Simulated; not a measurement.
# Defect states of Y on the Sn site (charge -1) in SnO2, part 2 of 2

Wanted: localised states, quasiparticle levels and excitons of Y on the Sn site (charge -1) in SnO2.

LDA, HSE06 and G0W0 in a supercell, plane waves, PAW. Known limits of the many-body steps: not at the basis limit; charged cell, levels uncorrected; no spin-orbit coupling; coarse k mesh.

So far. Step 3 (The perfect supercell: G0W0): The gap on the mesh goes from 1.12 eV to 2.78 eV, a correction of +1.66 eV. Between the two edge states, bare exchange in place of the xc potential would open the gap by 10.34 eV, and correlation takes back 8.68 eV. Step 4 (The perfect supercell: HSE06): The gap stands +1.90 eV against LDA.

### Step 7. The defect cell: G0W0, 3×3×2 mesh, 340 empty bands, screening to 90 eV, PAW set soft_1 files

This step: G0W0 on LDA, plane waves, PAW; PAW set soft_1.

Contents of input.yaml:

```yaml
crystal:
  lattice:
    - [-4.738, -4.738, 0.0]
    - [-4.738, 4.738, 0.0]
    - [0.0, -4.738, -6.373]
  atoms:
    - { symbol: "Y", position: [0.0, 0.0, 0.0] }
    - { symbol: Sn, position: [0.2510847777, 0.7489152223, 0.4978304446] }
    - { symbol: Sn, position: [0.5, 0.5, 0.0] }
    - { symbol: Sn, position: [0.7489152223, 0.2510847777, 0.5021695554] }
    - { symbol: Sn, position: [0.6239163078, 0.8760836922, 0.7521673844] }
    - { symbol: Sn, position: [0.8721863098, 0.6278136902, 0.2556273804] }
    - { symbol: Sn, position: [0.1278136902, 0.3721863098, 0.7443726196] }
    - { symbol: Sn, position: [0.3760836922, 0.1239163078, 0.2478326156] }
    - { symbol: O, position: [0.6848421478, 0.0, 0.0] }
    - { symbol: O, position: [0.9427198844, 0.7526414421, 0.5052828841] }
    - { symbol: O, position: [0.1925989219, 0.5, 0.0] }
    - { symbol: O, position: [0.4480027685, 0.2473585579, 0.4947171159] }
    - { symbol: O, position: [0.6239088994, 0.1832685993, 0.7521822012] }
    - { symbol: O, position: [0.8656476066, 0.9314951452, 0.2687047869] }
    - { symbol: O, position: [0.1343523934, 0.6627903583, 0.7312952131] }
    - { symbol: O, position: [0.3760911006, 0.4310863981, 0.2478177988] }
    - { symbol: O, position: [0.3151578522, 0.0, 0.0] }
    - { symbol: O, position: [0.5519972315, 0.7526414421, 0.5052828841] }
    - { symbol: O, position: [0.8074010781, 0.5, 0.0] }
    - { symbol: O, position: [0.0572801156, 0.2473585579, 0.4947171159] }
    - { symbol: O, position: [0.6239088994, 0.5689136019, 0.7521822012] }
    - { symbol: O, position: [0.8656476066, 0.3372096417, 0.2687047869] }
    - { symbol: O, position: [0.1343523934, 0.0685048548, 0.7312952131] }
    - { symbol: O, position: [0.3760911006, 0.8167314007, 0.2478177988] }
total_charge: -1
kpoints:
  mp_grid: { grid: [3, 3, 2] }
hamiltonian:
  xc: lda
  pseudopotentials: { kind: paw, paw: { folder: soft_1 }, xc_functional: pbe }
scf:
  occupations: { method: fixed }
gw:
  n_empty_bands: 340
  ecut_chi: 90.0
  qp_bands: [v5, c5]
  qp_kpoints: band_edges
  screening: { model: contour_deformation }
```

Launch:

```bash
$ dft run input.yaml --threads 8 --pin off --max-ram 17510MiB --backend cpu --events-out ev --progress --plain --runs-dir out
```

Numbers of over 12 decimals in the logs are rounded to 6 here.

Log:

```text
[...]
Crystal: 24 atoms, lattice volume = 286.130 Å³
Basis set: ecut = 420 eV, 5597 PW (Γ)
Bands: 127, of which v1, the nominal top of the filled ones, is band 103 counted from 1 (102 counted from 0)
Symmetry: 2 space group operations
k-points: 10 of 18
[...]
SCF iter   1: F=—  HF=-53785.533664 eV  |F-HF|=—  |Δ(HF+E_count)|=         —  Δρ=6.56e-2  dr2=1.48e1  ethr=3.10e-3  ⟨swp⟩=4.0  Hψ=4371  notcnv=0  defer=216
[...]
SCF iter  11: F=-53781.294902 eV  HF=-53781.294902 eV  |F-HF|=5.06e-9  |Δ(HF+E_count)|=   4.87e-8  Δρ=2.43e-6  dr2=1.57e-8  ethr=4.85e-11  ⟨swp⟩=3.1  Hψ=2712  notcnv=0
SCF 1 converged in 11 iterations: F = -53781.294902 eV  dr2 = 1.57e-8
[...]
G₀W₀ screening: q 1/10
[... further progress lines ...]
[...]
SCF converged after 11 iterations
Free energy (F): -53781.294902 eV
[...]
Internal energy: -53781.294902 eV  (E = F + TS)
E sigma→0 (E₀):  -53781.294902 eV
Fermi energy:    9.303735 eV
[...]
--- Band table (eV; the first three rows and the last of 10) ---
  k-point 0: bands = [... 99 lower, 8.4690, 8.6070, 9.0496, 9.3037, 10.9602, 14.0012, 14.3856, 14.5879, ... 20 higher]
  k-point 1: bands = [... 99 lower, 8.6955, 8.7017, 8.9061, 9.0457, 13.1162, 13.1775, 13.8616, 13.9239, ... 20 higher]
  k-point 2: bands = [... 99 lower, 8.5623, 8.7039, 9.0382, 9.0595, 12.2350, 13.9824, 14.4380, 14.6755, ... 20 higher]
  k-point 9: bands = [... 99 lower, 8.5688, 8.6210, 8.6575, 8.8922, 12.8623, 14.2786, 14.4584, 14.6359, ... 20 higher]
[...]
`?` marks the rows in doubt; gw_qp.tsv's column doubts and the gw_qp event give each row's grounds
[...]
0    99      8.4083   -26.2758     5.4653   -20.3073  0.7542     7.9008     7.9051  root
     0   100      8.4690   -26.2353     5.1031   -20.7570  0.7606     8.0916     8.0938  root
     0   101      8.6070   -26.6091     5.1052   -21.1684  0.7623     8.2698     8.2715  root
     0   102      9.0496   -27.5688     5.0310   -22.2690  0.7697     8.7798     8.7807  root
     0   103      9.3037   -26.9462     5.3890   -21.1743  0.7602     8.9187     8.9208  root
     0   104     10.9602   -14.6193    -3.0941   -19.1009  0.8263    12.3682    12.3477  root
     0   105     14.0012   -13.5536    -3.9489   -19.3916  0.8148    15.9276    15.8903  root
     0   106     14.3856   -14.4720    -3.9423   -20.3764  0.8083    16.3908    16.3477  root
     0   107     14.5879   -12.1701    -4.2013   -18.2142  0.8151    16.4705    16.4307  root
     0   108     14.7737   -14.7178    -4.0563   -20.7794  0.8031    16.8299    16.7790  root
     1    99      8.4462   -26.0182     5.0761   -20.5664  0.7595     8.0684     8.0706  root
     1   100      8.6955   -26.7843     5.2065   -21.2100  0.7624     8.3257     8.3277  root
     1   101      8.7017   -26.0575     5.3640   -20.2176  0.7568     8.2220     8.2258  root
     1   102      8.9061   -26.3504     5.4093   -20.4838  0.7583     8.4455     8.4488  root
[...]
3   104     12.7969   -15.4824    -3.2680   -20.3856  0.8120    14.4892    14.4321  root ?
[...]
5   104     12.7930   -15.4393    -3.2670   -20.3446  0.8122    14.4890    14.4313  root ?
[...]
9   104     12.8623   -15.4015    -3.2450   -20.2683  0.8118    14.5376    14.4841  root
     9   105     14.2786   -14.7018    -3.8419   -20.4244  0.8046    16.2022    16.1592  root
     9   106     14.4584   -14.5695    -3.9017   -20.3632  0.8041    16.3948    16.3504  root
     9   107     14.6359   -12.8568    -4.1220   -18.8440  0.8101    16.5446    16.5012  root
     9   108     14.8806   -13.9829    -4.1361   -20.1117  0.8053    16.9234    16.8733  root
```

The job ended after 7.8 min (8 threads of Intel Xeon at 2.70GHz, shared host; peak memory 4.1 GiB; 50 min of CPU time).

This step gave:

```
bands summed                                 : 443
RPA ε∞ on this mesh (eigenvalues)            : 4.257, 4.294, 4.594
plane waves in the screening matrix          : 541
q-points in the mesh                         : 18
G0W0, highest filled to lowest empty level   : 3.427 eV
k of the highest filled level                : 0, 0, 0
k of the lowest empty level                  : 0, 0, 0
the same at the start                        : 1.656 eV
Z of the highest filled level                : 0.7602
Z of the lowest empty level                  : 0.8263
least direct G0W0 gap on the computed points : 3.427 eV
```

The gap on the mesh goes from 1.66 eV to 3.43 eV, a correction of +1.77 eV. Between the two edge states, bare exchange in place of the xc potential would open the gap by 10.25 eV, and correlation takes back 8.48 eV.

Limits: finite bands, cutoff and mesh; charged cell, levels uncorrected; no spin-orbit coupling; coarse k mesh. v1 is the top filled band, c1 the lowest empty one. The levels before and after the correction (eV, zero at the valence-band top of each column):

```csv
,conduction bottom,valence top
Kohn-Sham,1.66,0.00
G0W0,3.43,0.00
```

```csv
,level,occupation,energy (eV)
Kohn-Sham,Γ v5,2,-0.895
Kohn-Sham,Γ v4,2,-0.835
Kohn-Sham,Γ v3,2,-0.697
Kohn-Sham,Γ v2,2,-0.254
Kohn-Sham,Γ v1,2,0.000
Kohn-Sham,Γ c1,0,1.656
Kohn-Sham,Γ c2,0,4.697
Kohn-Sham,Γ c3,0,5.082
Kohn-Sham,Γ c4,0,5.284
Kohn-Sham,Γ c5,0,5.470
G0W0,Γ v5,2,-1.016
G0W0,Γ v4,2,-0.827
G0W0,Γ v3,2,-0.649
G0W0,Γ v2,2,-0.140
G0W0,Γ v1,2,0.000
G0W0,Γ c1,0,3.427
G0W0,Γ c2,0,6.969
G0W0,Γ c3,0,7.427
G0W0,Γ c4,0,7.510
G0W0,Γ c5,0,7.858
```

### Step 8. The defect cell: HSE06

This step: DFT, HSE06, plane waves, PAW; PAW set soft_1.

input.yaml, as its differences from that of step 7:

```diff
@@ -34,11 +34,8 @@
 hamiltonian:
-  xc: lda
-  pseudopotentials: { kind: paw, paw: { folder: soft_1 }, xc_functional: pbe }
+  xc: hse06
+  pseudopotentials: { kind: paw, paw: { folder: soft_1 } }
 scf:
   occupations: { method: fixed }
-gw:
-  n_empty_bands: 340
-  ecut_chi: 90.0
-  qp_bands: [v5, c5]
-  qp_kpoints: band_edges
-  screening: { model: contour_deformation }
+  n_extra_bands: 7
+output:
+  eigenvalues: true
```

Log:

```text
[...]
Crystal: 24 atoms, lattice volume = 286.130 Å³
Basis set: ecut = 420 eV, 5597 PW (Γ)
Bands: 110, of which v1, the nominal top of the filled ones, is band 103 counted from 1 (102 counted from 0)
Symmetry: 2 space group operations
k-points: 10 of 18
[...]
SCF iter   1: F=—  HF=-55093.190722 eV  |F-HF|=—  |Δ(HF+E_count)|=         —  Δρ=7.65e-2  dr2=1.84e1  ethr=1.00e-1  ⟨swp⟩=3.1  Hψ=3397  notcnv=0
[...]
SCF iter   7: F=-55089.048010 eV  HF=-55089.047999 eV  |F-HF|=1.16e-5  |Δ(HF+E_count)|=   2.62e-4  Δρ=2.97e-4  dr2=1.36e-4  ethr=7.47e-7  ⟨swp⟩=3.9  Hψ=2942  notcnv=0
SCF 1 stopped early in 7 iterations: F = -55089.048010 eV  dr2 = 1.36e-4
[...]
Frozen-core exchange: fock
SCF iter   1: F=—  HF=-55118.502869 eV  |F-HF|=—  |Δ(HF+E_count)|=         —  Δρ=9.10e-3  dr2=1.66e-1  ethr=6.58e-7  ⟨swp⟩=8.4  Hψ=6547  notcnv=0
[...]
Frozen-core exchange: fock
SCF iter   1: F=—  HF=-55118.541821 eV  |F-HF|=—  |Δ(HF+E_count)|=         —  Δρ=9.18e-5  dr2=2.40e-5  ethr=1.29e-6  ⟨swp⟩=3.9  Hψ=2617  notcnv=0
[...]
SCF iter   5: F=-55118.541845 eV  HF=-55118.541845 eV  |F-HF|=4.42e-8  |Δ(HF+E_count)|=   4.95e-7  Δρ=4.99e-6  dr2=5.21e-8  ethr=2.56e-11  ⟨swp⟩=6.6  Hψ=4022  notcnv=0  defer=4
SCF 3 converged in 5 iterations: F = -55118.541845 eV  dr2 = 5.21e-8
[...]
Free energy (F): -55118.541840 eV
Frozen-core exchange: fock
[...]
Internal energy: -55118.541840 eV  (E = F + TS)
E sigma→0 (E₀):  -55118.541840 eV
Fermi energy:    8.356787 eV
[...]
--- Band table (eV; the first three rows and the last of 10) ---
  k-point 0: bands = [... 99 lower, 7.5905, 7.7336, 8.2000, 8.3568, 11.8838, 15.2147, 15.6436, 15.8257, ... 3 higher]
  k-point 1: bands = [... 99 lower, 7.7494, 7.7909, 7.9450, 8.1957, 14.1626, 14.2505, 15.0434, 15.1304, ... 3 higher]
  k-point 2: bands = [... 99 lower, 7.6461, 7.7896, 8.1030, 8.2043, 13.1836, 15.1535, 15.6784, 15.9507, ... 3 higher]
  k-point 9: bands = [... 99 lower, 7.6721, 7.7173, 7.7353, 7.9653, 13.8672, 15.4761, 15.6735, 15.8663, ... 3 higher]
```

It took 80 s on 8 threads; peak memory 6 GiB.

This step gave:

```
highest filled to lowest empty level : 3.527 eV
highest filled level at              : k = Γ
lowest empty level at                : k = Γ
least direct gap                     : 3.527 eV
exact-exchange fraction              : 0.25
```

The gap stands +1.87 eV against LDA.

### Step 9. Levels and corrections

Bands near the gap of the defect cell: share of density within 3 Å of the centre, width over the mesh, and mean G0W0 correction less that of v1. Within a degenerate set only the sum of the shares has meaning.

```csv
band,share near centre,LDA width (eV),mean correction (eV),Z
v5,0.50,0.08,−0.02,0.76
v4,0.57,0.27,−0.03,0.76
v3,0.55,0.14,−0.03,0.76
v2,0.59,0.40,−0.03,0.76
v1,0.63,0.50,+0.00,0.76
c1,0.29,2.77,+1.99,0.81
c2,0.29,1.24,+2.19,0.81
c3,0.28,0.83,+2.27,0.81
c4,0.33,0.79,+2.26,0.81
c5,0.34,0.76,+2.32,0.81
```

```csv
level,"gap, perfect (eV)","highest filled to lowest empty, defect cell (eV)"
LDA,1.12,1.66
HSE06,3.02,3.53
G0W0,2.78,3.43
```

### Step 10. Results

```yaml
lda_defect_cell: 1.66 eV
hse06_defect_cell: 3.53 eV
g0w0_defect_cell: 3.43 eV
g0w0_perfect_cell: 2.78 eV
supercell: 24 atoms, 3×3×2 mesh
known_limits: not at the basis limit; charged cell, levels uncorrected; no spin-orbit coupling; coarse k mesh
```

No band shown gathers strongly near the centre, so the defect puts no clear level into the gap. G0W0 opens the host gap by +1.66 eV and the separation of highest filled and lowest empty level in the defect cell by +1.77 eV. Levels are vertical, at one geometry; charge transition levels would need relaxation in each state. The 3×3×2 mesh is coarse for this cell (its supercell is 16 Å along the shortest edge). The RPA ε∞ on it, from the LDA start, is 4.26, 4.29 and 4.59; such meshes misread the long-range screening, most where the gap is narrow. The cell is charged and its levels carry no finite-size correction. The many-body steps are scalar-relativistic: spin-orbit coupling is not in them.

[Paths, hosts, dates, memory and timing lines, banners, echoed tables and standing remarks are left out of the program output.]

[Logs are printed without paths, hosts, clocks, repeated set-up lines and the standing remarks that a program may print on its own settings, such as how far it seeks lower states.]

[Runs of the session that timed out or met a known fault of the program may be left out.]

[Cells called generated may have been cut or substituted from an entry of the Crystallography Open Database or the Materials Project.]

[Hosts, paths, dates, database ids (printed as entryN), source tags and the programs' standing remarks are cut or masked in the printed files.]
